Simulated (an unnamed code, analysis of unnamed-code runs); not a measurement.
# Au_Si (−1) in a 64-atom cell of Si (Fd-3m), part 2 of 2

Aim: the structure, spin and electronic states of Au_Si in Si (Fd-3m) with charge −1. The model is a cell of 64 host atoms with 1 Si taken out and 1 Au put in.

unnamed code; plane-wave PAW DFT, PBE; relaxation and single points of a defect supercell at fixed charge in a uniform background.

So far: The starting structure; Relaxing the atoms, PBE.

## Step 3: Single point on the relaxed structure

Level of this step: plane-wave PAW DFT, PBE; single point of a charged defect supercell on the structure relaxed with PBE (unnamed code).

The relaxed structure is kept and the sampling changed to a 2×2×2 shifted mesh. This run also reports how far each state near the gap is spread.

The sampling is now a 2×2×2 shifted mesh.

qm1.point/input.yaml reads:

```yaml
crystal:
  checkpoint: "../qm1.relax_smeared.run"
  host: checkpoint
total_charge: -1
basis:
  ecutwfc: 420
  xc_grid: 2
hamiltonian:
  xc: pbe
kpoints:
  mp_grid: { grid: [2, 2, 2], shift: [0.5, 0.5, 0.5] }
scf:
  occupations: { method: fermi_dirac, width: 0.01 }
  max_iter: 80
output:
  forces: true
  eigenvalues: true
  charged_corrections:
    epsilon: 12.98
    static_epsilon: 12.98
    defect_position: [0.5, 0.5, 0.5]
  eigenstates: { localisation: true }
  populations: true
  band_densities: [{ bands: [v1, v1] }, { bands: [c1, c1] }]
  write_density: true
  write_potential: true
  volumetric_format: npy
checkpoint:
  read: "../qm1.relax_smeared.run"
  write: "../qm1.point.run"
  compress: false
  write_wavefunctions: false
  write_every: 100000
```

Command:

```
$ dft run input.yaml --threads 4 --pin off --max-ram 8478MiB --backend cpu --events-out ev --progress --plain --runs-dir out
```

Numbers of over 12 decimals in the logs are rounded to 6 here.

What it wrote:

```text
[...]
crystal.checkpoint: the structure is that of <dir>, a `relax` run, at its step 9: its result, under pbe at a charge of -1 e; 64 atoms read, 0 with a starting moment; crystal.structure_sha256 for this input is
[...]
Crystal: 64 atoms, lattice volume = 1309.210 Å³
Basis set: ecut = 420 eV, 25677 PW (Γ), exchange–correlation on 150×150×150 points (8 copies of the dense FFT grid, shifted against one another)
Bands: 200, of which v1, the nominal top of the filled ones, is band 136 counted from 1 (135 counted from 0)
Symmetry: 1 space group operations
[...]
k-points: 4 of 8 (time reversal used)
[...]
Stability of the state it starts from, as read at its close in the unpolarized treatment: not read negative (Ritz values of 1 − χ₀K, real part plus size of imaginary part, from 1.1 to 2.1, by its mixing steps under no symmetry)
[...]
iter 1 solved again at ethr=6.17e-5 eV; its pass at ethr=3.10e-3 eV (dr2=1.68e-1 eV) is discarded
[...]
SCF iter   8: F=-53197.354423 eV  HF=-53197.354423 eV  |F-HF|=6.56e-9  |Δ(HF+E_count)|=   2.29e-7  Δρ=7.73e-7  dr2=1.59e-8  ethr=3.68e-11  ⟨swp⟩=16.5  Hψ=6078  notcnv=0
SCF 1 converged in 8 iterations: F = -53197.354423 eV  dr2 = 1.59e-8
[...]
SCF converged after 8 iterations
Free energy (F): -53197.354423 eV
[...]
Internal energy: -53197.354422 eV  (E = F + TS)
E sigma→0 (E₀):  -53197.354422 eV
Entropy (-TS):   -0.000001 eV (-0.000 meV/atom)
Fermi energy:    6.652306 eV
[...]
--- Forces (eV/Å), atoms counted from 1 ---
  atom   1  Si     0.00719945    -0.00513459    -0.01218586
  atom   2  Si    -0.02442157     0.00677922     0.04299126
  [... 9 atoms left out ...]
  atom  12  Si     0.02202148    -0.03348310     0.02045915
  [... 3 atoms left out ...]
  atom  16  Si     0.18450992    -0.08544037    -0.18711185
  [... 6 atoms left out ...]
  atom  23  Si     0.16812686     0.09963132     0.17816075
  [... 4 atoms left out ...]
  atom  28  Si     0.01694215     0.03828576    -0.01877300
  [... 5 atoms left out ...]
  atom  34  Si     0.01728186    -0.04928725     0.03127154
  [... 3 atoms left out ...]
  atom  38  Si    -0.15892887    -0.07538387     0.15846021
  [... 3 atoms left out ...]
  atom  42  Si    -0.01566551    -0.03482517    -0.01876825
  [... 14 atoms left out ...]
  atom  57  Au     0.01195828    -0.01004134    -0.01250388
  atom  58  Si     0.01442989     0.04258621    -0.01636780
  [... 2 atoms left out ...]
  atom  61  Si    -0.18204959     0.08755575    -0.17438564
  [... 3 atoms left out ...]
  max |Σ_I F_I| component: 8.02e-6 eV/Å
--- Charged-cell corrections in eV (Makov–Payne, q = -1.000 e, ε = 12.980) ---
[...]
E_corr1          = +0.143863  (monopole, q²α_M/2εL)
[...]
--- Band table (eV) ---
[...]
[... further k-points left out ...]
--- Löwdin populations: 64 sites ---
  site symbol       q [e]
     0     Si      3.9762
     1     Si      3.9723
  [... 9 atoms left out ...]
    11     Si      3.9756
  [... 3 atoms left out ...]
    15     Si      4.1486
  [... 6 atoms left out ...]
    22     Si      4.1452
  [... 4 atoms left out ...]
    27     Si      3.9761
  [... 5 atoms left out ...]
    33     Si      3.9763
  [... 3 atoms left out ...]
    37     Si      4.1419
  [... 3 atoms left out ...]
    41     Si      3.9756
  [... 14 atoms left out ...]
    56     Au     18.3561
    57     Si      3.9759
  [... 2 atoms left out ...]
    60     Si      4.1463
  [... 3 atoms left out ...]
  spilling = 0.009596 (of n_electrons = 272.000000)
--- Band densities, each state counted as filled ---
  window                                       electrons  max residual (eV)  cut levels
  bands: [v1, v1]                               2.000000             3.1e-9           0
  bands: [c1, c1]                               2.000000             3.4e-4           0
```

The job ended after 97 s (4 threads of Arm Neoverse V2, shared host; peak memory 4.8 GiB).

Under PBE at a 2×2×2 shifted mesh the largest force component on this structure is 0.19 eV/Å, so it isn't at rest in these settings.

States next to the filling edge at the first k-point, on the run's own zero (eigenstates.tsv). The participation number counts the atoms that a state is spread over, of 64; bands count from 0.

```csv
spin,band,energy (eV),occupation,participation,largest share on,share
both,130,5.240,2.00,45.2,Si1,0.05
both,131,5.382,2.00,55.1,Si41,0.02
both,132,5.694,2.00,53.4,Si7,0.03
both,133,5.720,2.00,52.5,Si6,0.03
both,134,6.027,2.00,11.9,Si61,0.19
both,135,6.522,2.00,14.6,Au57,0.15
both,136,6.785,0.00,15.2,Au57,0.16
both,137,7.120,0.00,61.3,Si5,0.02
both,138,7.131,0.00,61.6,Si63,0.02
both,139,7.158,0.00,61.4,Si11,0.02
both,140,7.561,0.00,60.6,Si7,0.02
```

Under PBE at the first k-point of a 2×2×2 shifted mesh, the highest filled state is spread over 15 of 64 atoms, and the lowest empty one, 0.26 eV above it, is spread over 15 of 64 atoms.

Löwdin populations of the atoms near the centre, and their excess over far atoms of the same element, which can also hold differences between inequivalent host sites (the log counts sites from 0):

```csv
atom,distance from the centre (Å),electrons,excess
Au57,0.01,18.356,-
Si38,2.40,4.142,0.166
Si23,2.41,4.145,0.170
Si16,2.42,4.149,0.173
Si61,2.42,4.146,0.171
Si12,3.82,3.976,0.000
Si28,3.82,3.976,0.000
Si34,3.82,3.976,0.001
```

Smooth density of the highest filled band in the ac plane at fractional y = 0.500, through the centre, with atoms of Si and Au within 0.45 Å of it.

Ten steps, logarithmic in the rise over the least value, from '_' (0.000 Å⁻³) to '@' (0.065 Å⁻³), each cell a mean:
```
==++++==::..________________________________________..--++++==
++++==--..........____________________________......__..--++++
==--::__::--==--::__________________________..::------....--==
::..__::==++++==::______________________..__..--++++++--......
____..--++****==..::::::______________..::::..--++**++==::____
____..::======::::====::____........__..--==--::--====--::____
______......::--==++--....::--------::..::======::........____
__________..--====--..::==++++++++++++==..::====--::__________
__________..::::::..--++##############**==::..::::..__________
________________..--++##%%%%##**####%%##**==::________________
________________::==**######**##****####**++--..______________
______________..::==**####++%%@@@@****##**++--..______________
______________..::==**####**##@@%%++**##**++--..______________
________________..==**##%%##**++++######**++::..______________
____________....__::==**################**--........__________
__________..::----::::==**************++--..------::__________
____________::======::..--==========--::..==++==--..__________
____....::::::::--====::__..::::::::....--====--::::--::..____
____..--==++++--::----::..____________..--==--::==++++==::____
..__..--++****++::......______________........--++**++==::____
--::....--==++==::__________________________..--==++==::__..--
++==--..__::::::..____________________________::::::..__::==++
++++++==::__________________________________________..--==++++
--==++==--..________________________________________::==++++==
```
Columns run along a (10.9 Å), rows up along c (10.9 Å). Atoms in or near the plane, at fractional coordinates: Si at (0.00, 0.00), Si at (0.24, 0.24), Si at (0.00, 0.50), Si at (0.24, 0.76), Si at (0.50, 0.00), Si at (0.76, 0.24), Au at (0.50, 0.50), Si at (0.76, 0.76).

Smooth density of the lowest empty band in the ac plane at fractional y = 0.500, through the centre, with atoms of Si and Au within 0.45 Å of it.

Ten steps, logarithmic in the rise over the least value, from '_' (0.00 × 1e-2 Å⁻³) to '@' (8.51 × 1e-2 Å⁻³), each cell a mean:
```
__....__________________________________________________......
............______________________________________............
____....::....____________________________________..::......__
____....::::..__________________________________..::::::....__
______....::....__..______________________..____..::......____
________________........________________......________________
______________..::----::::....____....::::----....____________
____________....::--======--::::::::--====----::..____________
________________::--========--------========::..______________
________________..::========++--==++======--::________________
__________________::----==##@@%%@@%%++==--::..________________
__________________..::----++@@@@@@##==--::..__________________
__________________..::--==##@@@@@@@@++----::..________________
________________..::--====**##++####++====--..________________
________________..--==========----====++==--::..______________
______________..::--========--::::--========--..______________
____________....::--------::::....::----------::....__________
________________..::::......________....::::::..______________
________......____....____________________....__........______
____....::::::..________________________________..::::::..____
____....::::..__________________________________..::::::....__
__............____________________________________............
..........____________________________________________........
__....__________________________________________________....__
```
Columns run along a (10.9 Å), rows up along c (10.9 Å). Atoms in or near the plane, at fractional coordinates: Si at (0.00, 0.00), Si at (0.24, 0.24), Si at (0.00, 0.50), Si at (0.24, 0.76), Si at (0.50, 0.00), Si at (0.76, 0.24), Au at (0.50, 0.50), Si at (0.76, 0.76).

Valence density in the ac plane at fractional y = 0.500, through the centre, with atoms of Si and Au within 0.45 Å of it. It is the smooth field of the valence electrons, not physical close to the nuclei.

Ten steps, logarithmic in the rise over the least value, from '0' (0 e/Å³) to '9' (12 e/Å³), each cell a mean:
```
1222100000012221222110000001222
2222110000012222222110000011222
2211111111111112211111111111112
0011122222211100011112222221110
0001222222211000000122222221100
0001222112211000000122211221000
0001222223211000000122222221000
0001122222211100001122222221100
1111111111111111111111111111111
2221110001112234432211100111222
2222100000112478863210000011222
1222100000013689984210000001221
1222100000013589974210000001222
2222100000112356643211000011222
2211111111112222222211111111112
0111122222211111111122222211110
0001222223221000001122322221100
0001222112211000000122211221000
0001222112211000000122212221000
0001222222211000000122222221100
1111122222111111111111222211111
2221111111111222222111101111222
2222100000012222222110000011222
1222100000012221122100000001221
```
Columns run along a (10.9 Å), rows up along c (10.9 Å). Atoms in or near the plane, at fractional coordinates: Si at (0.00, 0.00), Si at (0.24, 0.24), Si at (0.00, 0.50), Si at (0.24, 0.76), Si at (0.50, 0.00), Si at (0.76, 0.24), Au at (0.50, 0.50), Si at (0.76, 0.76).

From the caveats of place-levels on the PBE run of this state at a 2×2×2 shifted mesh, each cut to its opening words:

- charge −1: it parts from the run at its places by a charge that spreads by about 2.7 Å along one vector (1.9 Å or more is wide), by its potential at epsilon 12.98, taken [...]
- charge −1: its displacements don't fall off away from the defect: farther atoms stand 0.024 Å off the host's places

## Step 4: Results

```
charge                                                                 : −1
total moment                                                           : none, the run has no spin polarisation
energy gained in the first finished relaxation of this state as set up : 1.27 eV, from the randomly displaced start
largest displacement from the ideal sites                              : 0.16 Å
neighbours of Au57                                                     : Si 2.41, Si 2.41, Si 2.41, Si 2.41, Si 3.81, Si 3.81, Si 3.82, Si 3.82, Si 3.83, Si 3.83, Si 3.83, Si 3.83 Å
move of Au57 off its site                                              : 0.01 Å
highest filled state at the first k-point                              : spread over 15 of 64 atoms
lowest empty state at the first k-point                                : 0.26 eV above it, spread over 15 of 64 atoms
```

In words: At charge −1 the cell relaxes by 1.27 eV from its start (a figure that depends in part on that start) in its first finished relaxation; after the last one (PBE) atoms stand up to 0.16 Å from the ideal sites; at the first k-point the highest filled state is spread over 15 of 64 atoms and the lowest empty one lies 0.26 eV above it. place-levels (PBE) holds charge −1 at 0 μB (lowest) and 2 μB (0.03 eV over the lowest), and puts (0/−1) at 0.51 eV above the valence top, with a gap of 0.61 eV. The energy fell by 1.274 eV from the randomly displaced start; against the sites as typed, Si16 ends farthest off, by 0.16 Å, once the mean shift is taken out. Against a neutral run at the same places, place-levels reads the difference in charge as wide (2.74 Å where it is widest against the cell, wide from 1.89 Å); the carrier so read can be that of either run. Limits: PBE makes the gap too small and tends to spread out bound carriers; spin–orbit coupling, which can matter with heavy atoms, is left out; force components of up to 0.19 eV/Å remain in a run at the final settings.

[Logs are printed without paths, hosts, clocks, repeated set-up lines and the standing remarks that a program may print on its own settings, such as how far it seeks lower states.]

[Hosts, paths, dates, database ids (printed as entryN), source tags and the programs' standing remarks are cut or masked in the printed files.]

[A defect's name tells the site on which it was built; relaxed atoms can leave that site.]

[For some hosts the program warned that the k-mesh of the response run may be too coarse for force constants and the static dielectric constant; such warnings are not shown here.]
